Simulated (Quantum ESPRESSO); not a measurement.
# The (110) face of bcc K (4-atom slab): surface electronic structure, part 7 of 8

Aim: the bands that angle-resolved photoemission would see on the (110) face of bcc K (4-atom slab), and the vacuum level.

Quantum ESPRESSO 7.5; DFT, PBE, plane waves, ultrasoft GBRV pseudopotentials, scalar-relativistic.

So far, work function, upper face (eV): step 7 (planar potential and vacuum level) 2.40.

**9. Bands by layer**

The bands are solved at chosen points on the fixed potential, and their plane-wave coefficients give each state's share by layer.

File bands.in:

```
&control
  calculation = 'bands'
  prefix = 'pes'
  outdir = './tmp'
  pseudo_dir = './pp'
  verbosity = 'high'
/
&system
  ibrav = 0
  nat = 4
  ntyp = 1
  ecutwfc = 40.0
  ecutrho = 200.0
  occupations = 'smearing'
  nbnd = 34
  smearing = 'fd'
  degauss = 0.00367
/
&electrons
  conv_thr = 2.4e-08
  mixing_beta = 0.3
  electron_maxstep = 120
  mixing_mode = 'local-TF'
  diago_full_acc = .true.
/
ATOMIC_SPECIES
K 39.0983 k_pbe_v1.4.uspp.F.UPF
CELL_PARAMETERS angstrom
 4.524982670 0.000000000 0.000000000
 -6.033308710 4.266194380 0.000000000
 0.000000000 0.000000000 24.083898970
ATOMIC_POSITIONS crystal
K 0.999999700 1.000000000 0.730110120
K 0.999999800 0.500000000 0.576703360
K 0.999999700 1.000000000 0.423296620
K 0.999999800 0.500000000 0.269889860
K_POINTS crystal
40
 0.50000000 0.00000000 0.00000000 1
 0.45833333 0.00000000 0.00000000 1
 0.41666667 0.00000000 0.00000000 1
 0.37500000 0.00000000 0.00000000 1
 0.33333333 0.00000000 0.00000000 1
 0.29166667 0.00000000 0.00000000 1
 ! [... 32 more points ...]
 0.05000000 0.05000000 0.00000000 1
 0.02500000 0.02500000 0.00000000 1
```

Command:

```bash
$ OMP_NUM_THREADS=1 mpirun -n 4 pw.x -nk 4 -in bands.in > bands.out
```

What it wrote:

```text
[banner, memory and clock lines left out]
Program PWSCF v.7.5 starts

          URL

     Atomic positions and unit cell read from directory:
     ./tmp/pes.save/

     Message from routine setup:
     using ibrav=0 with symmetry is DISCOURAGED, use correct ibrav instead

     G-vector sticks info

     bravais-lattice index     =            0
     lattice parameter (alat)  =       8.5510  a.u.
     unit-cell volume          =    3137.4799 (a.u.)^3
     number of atoms/cell      =            4
     number of atomic types    =            1
     number of electrons       =        36.00
     number of Kohn-Sham states=           34
     kinetic-energy cutoff     =      40.0000  Ry
     charge density cutoff     =     200.0000  Ry
     Exchange-correlation=  SLA  PW   PBX  PBC
                           (   1   4   3   4   0   0   0)

     celldm(1)=   8.550978  celldm(2)=   0.000000  celldm(3)=   0.000000
     celldm(4)=   0.000000  celldm(5)=   0.000000  celldm(6)=   0.000000

     crystal axes: (cart. coord. in units of alat)
               a(1) = (   1.000000   0.000000   0.000000 )
               a(2) = (  -1.333333   0.942809   0.000000 )
               a(3) = (   0.000000   0.000000   5.322429 )

     reciprocal axes: (cart. coord. in units 2 pi/alat)
               b(1) = (  1.000000  1.414213 -0.000000 )
               b(2) = (  0.000000  1.060660  0.000000 )
               b(3) = (  0.000000 -0.000000  0.187884 )

     PseudoPot. # 1 for K  read from file:
     ./pp/k_pbe_v1.4.uspp.F.UPF
     Pseudo is Ultrasoft + core correction, Zval =  9.0
     Generated by new atomic code, or converted to UPF format
     Using radial grid of  841 points,  6 beta functions with:
                l(1) =   0
                l(2) =   0
                l(3) =   1
                l(4) =   1
                l(5) =   2
                l(6) =   2
     Q(r) pseudized with  6 coefficients,  rinner =    1.500   1.500   1.500
                                                       1.500   1.500

     atomic species   valence    mass     pseudopotential
     K                 9.00    39.09830     K ( 1.00)

      4 Sym. Ops., with inversion, found ( 2 have fractional translation)

                                    s                        frac. trans.

      isym =  1     identity

 cryst.   s( 1) = (     1          0          0      )
                  (     0          1          0      )
                  (     0          0          1      )

 cart.    s( 1) = (  1.0000000 -0.0000000  0.0000000 )
                  (  0.0000000  1.0000000  0.0000000 )
                  (  0.0000000  0.0000000  1.0000000 )

      isym =  2     180 deg rotation - cart. axis [0,0,1]

 cryst.   s( 2) = (    -1          0          0      )
                  (     0         -1          0      )
                  (     0          0          1      )

 cart.    s( 2) = ( -1.0000000  0.0000000  0.0000000 )
                  (  0.0000000 -1.0000000  0.0000000 )
                  (  0.0000000  0.0000000  1.0000000 )

      isym =  3     inversion

 cryst.   s( 3) = (    -1          0          0      )    f =(  0.0000005 )
                  (     0         -1          0      )       (  0.5000000 )
                  (     0          0         -1      )       (  0.0000000 )

 cart.    s( 3) = ( -1.0000000  0.0000000  0.0000000 )    f =( -0.6666660 )
                  (  0.0000000 -1.0000000  0.0000000 )       (  0.4714045 )
                  (  0.0000000  0.0000000 -1.0000000 )       (  0.0000001 )

      isym =  4     inv. 180 deg rotation - cart. axis [0,0,1]

 cryst.   s( 4) = (     1          0          0      )    f =(  0.0000001 )
                  (     0          1          0      )       (  0.5000000 )
                  (     0          0         -1      )       (  0.0000000 )

 cart.    s( 4) = (  1.0000000 -0.0000000  0.0000000 )    f =( -0.6666664 )
                  (  0.0000000  1.0000000  0.0000000 )       (  0.4714045 )
                  (  0.0000000  0.0000000 -1.0000000 )       (  0.0000001 )

   Cartesian axes

     site n.     atom                  positions (alat units)
         1        K      tau(   1) = (  -0.3333333   0.9428090   3.8859593  )
         2        K      tau(   2) = (   0.3333333   0.4714045   3.0694627  )
         3        K      tau(   3) = (  -0.3333333   0.9428090   2.2529662  )
         4        K      tau(   4) = (   0.3333333   0.4714045   1.4364696  )

   Crystallographic axes

     site n.     atom                  positions (cryst. coord.)
         1        K      tau(   1) = (  0.9999997  1.0000000  0.7301101  )
         2        K      tau(   2) = (  0.9999998  0.5000000  0.5767034  )
         3        K      tau(   3) = (  0.9999997  1.0000000  0.4232966  )
         4        K      tau(   4) = (  0.9999998  0.5000000  0.2698899  )

     number of k points=    40  Fermi-Dirac smearing, width (Ry)=  0.0037
                       cart. coord. in units 2pi/alat
        k(    1) = (   0.5000000   0.7071066   0.0000000), wk =   0.0500000
        k(    2) = (   0.4583333   0.6481811   0.0000000), wk =   0.0500000
        k(    3) = (   0.4166667   0.5892555   0.0000000), wk =   0.0500000
        k(    4) = (   0.3750000   0.5303300   0.0000000), wk =   0.0500000
        k(    5) = (   0.3333333   0.4714044   0.0000000), wk =   0.0500000
        k(    6) = (   0.2916667   0.4124789   0.0000000), wk =   0.0500000
        k(    7) = (   0.2500000   0.3535533   0.0000000), wk =   0.0500000
        k(    8) = (   0.2083333   0.2946278   0.0000000), wk =   0.0500000
        k(    9) = (   0.1666667   0.2357022   0.0000000), wk =   0.0500000
        k(   10) = (   0.1250000   0.1767767   0.0000000), wk =   0.0500000
        k(   11) = (   0.0833333   0.1178511   0.0000000), wk =   0.0500000
        k(   12) = (   0.0416667   0.0589256   0.0000000), wk =   0.0500000
        k(   13) = (   0.0000000   0.0000000   0.0000000), wk =   0.0500000
        k(   14) = (   0.0000000   0.0662913   0.0000000), wk =   0.0500000
        k(   15) = (   0.0000000   0.1325825   0.0000000), wk =   0.0500000
        k(   16) = (   0.0000000   0.1988738   0.0000000), wk =   0.0500000
[...]
cryst. coord.
[...]
k(   33) = (   0.2000000   0.2000000   0.0000000), wk =   0.0500000
        k(   34) = (   0.1750000   0.1750000   0.0000000), wk =   0.0500000
        k(   35) = (   0.1500000   0.1500000   0.0000000), wk =   0.0500000
        k(   36) = (   0.1250000   0.1250000   0.0000000), wk =   0.0500000
        k(   37) = (   0.1000000   0.1000000   0.0000000), wk =   0.0500000
        k(   38) = (   0.0750000   0.0750000   0.0000000), wk =   0.0500000
        k(   39) = (   0.0500000   0.0500000   0.0000000), wk =   0.0500000
        k(   40) = (   0.0250000   0.0250000   0.0000000), wk =   0.0500000

     Dense  grid:   149973 G-vectors     FFT dimensions: (  40,  64, 216)

     Smooth grid:   107141 G-vectors     FFT dimensions: (  36,  60, 192)

     Dynamical RAM for                 wfc:       6.95 MB

     Dynamical RAM for     wfc (w. buffer):       6.95 MB

     Dynamical RAM for           str. fact:       2.29 MB

     Dynamical RAM for           local pot:       0.00 MB

     Dynamical RAM for          nlocal pot:      14.73 MB

     Dynamical RAM for                qrad:       1.14 MB

     Dynamical RAM for          rho,v,vnew:      19.52 MB

     Dynamical RAM for           G-vectors:       9.40 MB

     Dynamical RAM for          h,s,v(r/c):       0.21 MB

     Dynamical RAM for          <psi|beta>:       0.04 MB

     Dynamical RAM for                 psi:      13.91 MB

     Dynamical RAM for                hpsi:      13.91 MB

     Dynamical RAM for                spsi:      13.91 MB

     Dynamical RAM for      wfcinit/wfcrot:      13.93 MB

     Dynamical RAM for           addusdens:     110.41 MB

     The potential is recalculated from file :
     ./tmp/pes.save/charge-density

     negative rho (up, down):  1.462E-08 0.000E+00
     Starting wfcs are   32 randomized atomic wfcs +    2 random wfcs

     Band Structure Calculation
     Davidson diagonalization with overlap

     Computing kpt #:     1  of    10 on this pool
     c_bands:  1 eigenvalues not converged

     Computing kpt #:     2  of    10 on this pool

     Computing kpt #:     3  of    10 on this pool
     c_bands:  1 eigenvalues not converged

     Computing kpt #:     4  of    10 on this pool
     c_bands:  1 eigenvalues not converged

     Computing kpt #:     5  of    10 on this pool
     c_bands:  1 eigenvalues not converged

     Computing kpt #:     6  of    10 on this pool

     Computing kpt #:     7  of    10 on this pool

     Computing kpt #:     8  of    10 on this pool
     c_bands:  1 eigenvalues not converged

     Computing kpt #:     9  of    10 on this pool

     Computing kpt #:    10  of    10 on this pool
     c_bands:  1 eigenvalues not converged

     ethr =  6.67E-11,  avg # of iterations =112.9

     End of band structure calculation

          k = 0.5000 0.7071 0.0000 ( 13252 PWs)   bands (ev):

   -31.9895 -31.9895 -31.7842 -31.7823 -15.4931 -15.4931 -15.4742 -15.4740
   -15.4616 -15.4616 -15.3004 -15.2893 -15.2773 -15.2659 -15.2634 -15.2393
     0.9030   1.0903   1.2690   1.2853   1.6424   1.7429   1.9747   2.3209
     2.3978   3.3786   3.5208   3.5426   3.6498   3.7792   3.8074   3.8527
     4.2205   4.5965

          k = 0.4583 0.6482 0.0000 ( 13316 PWs)   bands (ev):

   -31.9896 -31.9896 -31.7842 -31.7824 -15.4921 -15.4921 -15.4743 -15.4742
   -15.4623 -15.4622 -15.2993 -15.2885 -15.2780 -15.2683 -15.2614 -15.2398
     0.9475   1.1116   1.3076   1.3096   1.6679   1.7556   1.9034   2.3466
     2.4285   3.0367   3.2549   3.3263   3.7614   3.7854   3.7875   4.0899
     4.2158   4.4151

          k = 0.4167 0.5893 0.0000 ( 13320 PWs)   bands (ev):

   -31.9897 -31.9897 -31.7843 -31.7827 -15.4888 -15.4886 -15.4745 -15.4745
   -15.4632 -15.4632 -15.2956 -15.2854 -15.2790 -15.2714 -15.2583 -15.2409
     1.0778   1.1756   1.3748   1.4241   1.6518   1.7336   1.7439   2.4229
     2.5207   2.6322   2.7711   3.1553   3.4511   3.5884   3.8062   4.2094
     4.2692   4.5996

          k = 0.3750 0.5303 0.0000 ( 13366 PWs)   bands (ev):

   -31.9900 -31.9900 -31.7844 -31.7831 -15.4836 -15.4835 -15.4753 -15.4752
   -15.4641 -15.4641 -15.2898 -15.2808 -15.2801 -15.2744 -15.2552 -15.2428
     1.2277   1.2816   1.2831   1.4850   1.4867   1.5684   1.8683   2.3051
     2.4841   2.5472   2.6747   2.9877   2.9918   3.4099   3.8559   4.2190
     4.4913   4.8378

          k = 0.3333 0.4714 0.0000 ( 13382 PWs)   bands (ev):

[...]
4.4816   4.6084

          k = 0.2917 0.4125 0.0000 ( 13434 PWs)   bands (ev):

[...]
4.1557   4.3623

          k = 0.2500 0.3536 0.0000 ( 13426 PWs)   bands (ev):

[...]
4.1360   4.5206

          k = 0.2083 0.2946 0.0000 ( 13410 PWs)   bands (ev):

[...]
4.3258   4.7366

          k = 0.1667 0.2357 0.0000 ( 13442 PWs)   bands (ev):

[...]
4.4704   4.9474

          k = 0.1250 0.1768 0.0000 ( 13424 PWs)   bands (ev):

[...]
4.7972   5.0524

          k = 0.0833 0.1179 0.0000 ( 13424 PWs)   bands (ev):

[...]
5.0295   5.1441

          k = 0.0417 0.0589 0.0000 ( 13428 PWs)   bands (ev):

[...]
5.0377   5.2712

          k = 0.0000 0.0000 0.0000 ( 13425 PWs)   bands (ev):

[...]
5.0566   5.2491

          k = 0.0000 0.0663 0.0000 ( 13423 PWs)   bands (ev):

[...]
5.0385   5.1853

          k = 0.0000 0.1326 0.0000 ( 13420 PWs)   bands (ev):

[...]
5.0279   5.1100

          k = 0.0000 0.1989 0.0000 ( 13423 PWs)   bands (ev):

[...]
k = 0.2000 0.4950 0.0000 ( 13415 PWs)   bands (ev):

[...]
4.3780   4.4520

          k = 0.1750 0.4331 0.0000 ( 13405 PWs)   bands (ev):

[...]
4.4065   4.5565

          k = 0.1500 0.3712 0.0000 ( 13419 PWs)   bands (ev):

[...]
4.4754   4.7505

          k = 0.1250 0.3094 0.0000 ( 13420 PWs)   bands (ev):

[...]
4.5718   4.8309

          k = 0.1000 0.2475 0.0000 ( 13412 PWs)   bands (ev):

[...]
4.7502   5.0189

          k = 0.0750 0.1856 0.0000 ( 13411 PWs)   bands (ev):

[...]
4.9726   5.0671

          k = 0.0500 0.1237 0.0000 ( 13423 PWs)   bands (ev):

   -31.9934 -31.9934 -31.7883 -31.7861 -15.4843 -15.4842 -15.4400 -15.4399
   -15.4328 -15.4328 -15.2797 -15.2565 -15.2421 -15.2418 -15.2349 -15.2342
    -1.5978  -1.2267  -0.6077   0.1811   1.0440   1.7354   2.2485   3.1939
     3.2222   3.2902   3.4252   3.7832   4.2372   4.3635   4.3768   4.8398
     5.0296   5.2142

          k = 0.0250 0.0619 0.0000 ( 13422 PWs)   bands (ev):

   -31.9936 -31.9936 -31.7886 -31.7863 -15.4850 -15.4848 -15.4365 -15.4364
   -15.4306 -15.4305 -15.2808 -15.2522 -15.2430 -15.2387 -15.2321 -15.2321
    -1.7100  -1.3366  -0.7150   0.0764   0.9739   1.6512   2.1718   3.1538
     3.2535   3.4675   3.6509   3.9988   4.3901   4.4094   4.4771   4.7813
     5.0394   5.2547

     XML data file, pseudopotentials, collected wavefunctions

                                        0.00s GPU  (    1189 calls)
```

It took 2 min on 4 MPI ranks of Intel Xeon 6975P-C (Granite Rapids), shared host.

A(k,E), total over k along the path and E. Zero: Fermi level.

Ten even steps from '_' (0.0 eV⁻¹) to '@' (7.3 eV⁻¹), each cell a mean:
```
##++--==##**##**##******####%%****##%%==--##**##****##****##
::++##++==++::::..++==++::--++**++::--****==++--::..--==++--
++**####**==::..::--==--++==--==++##++++++++==::....::++--==
**++++##--::::::::::====++==++==::--**++++++::::::::::--==++
##@@@@--::::......::--++====++::::::--++++::::........::====
==----::::..::::::....--==++::......::++--......::::....::++
______--::....__..::..::++==::::::::--::::::..::__..::..::==
______..::....::....::::__..----::--..__..::::........::::..
________::::::::::::--..______::::________::::::::::::::::__
__________--::..::::..______________________::::..::::::____
____________::--::..__________________________::--::::______
____________________________________________________________
____________________________________________________________
____________________________________________________________
____________________________________________________________
____________________________________________________________
____________________________________________________________
____________________________________________________________
____________________________________________________________
____________________________________________________________
____________________________________________________________
____________________________________________________________
```
Columns: k along the path (Å⁻¹) from 0 to 4.53 (not evenly spaced); rows upwards: E (eV) from -7.7 to 3.28.

[end of part 7 of 8]

[Logs are printed without paths, hosts, clocks, repeated set-up lines and the standing remarks that a program may print on its own settings, such as how far it seeks lower states.]

[Hosts, paths, dates, database ids (printed as entryN), source tags and the programs' standing remarks are cut or masked in the printed files.]

[Maps of the electrostatic potential energy from the unnamed code leave out the sawtooth potential of an applied field or a dipole correction, so their vacuum need not be flat; work functions include it.]
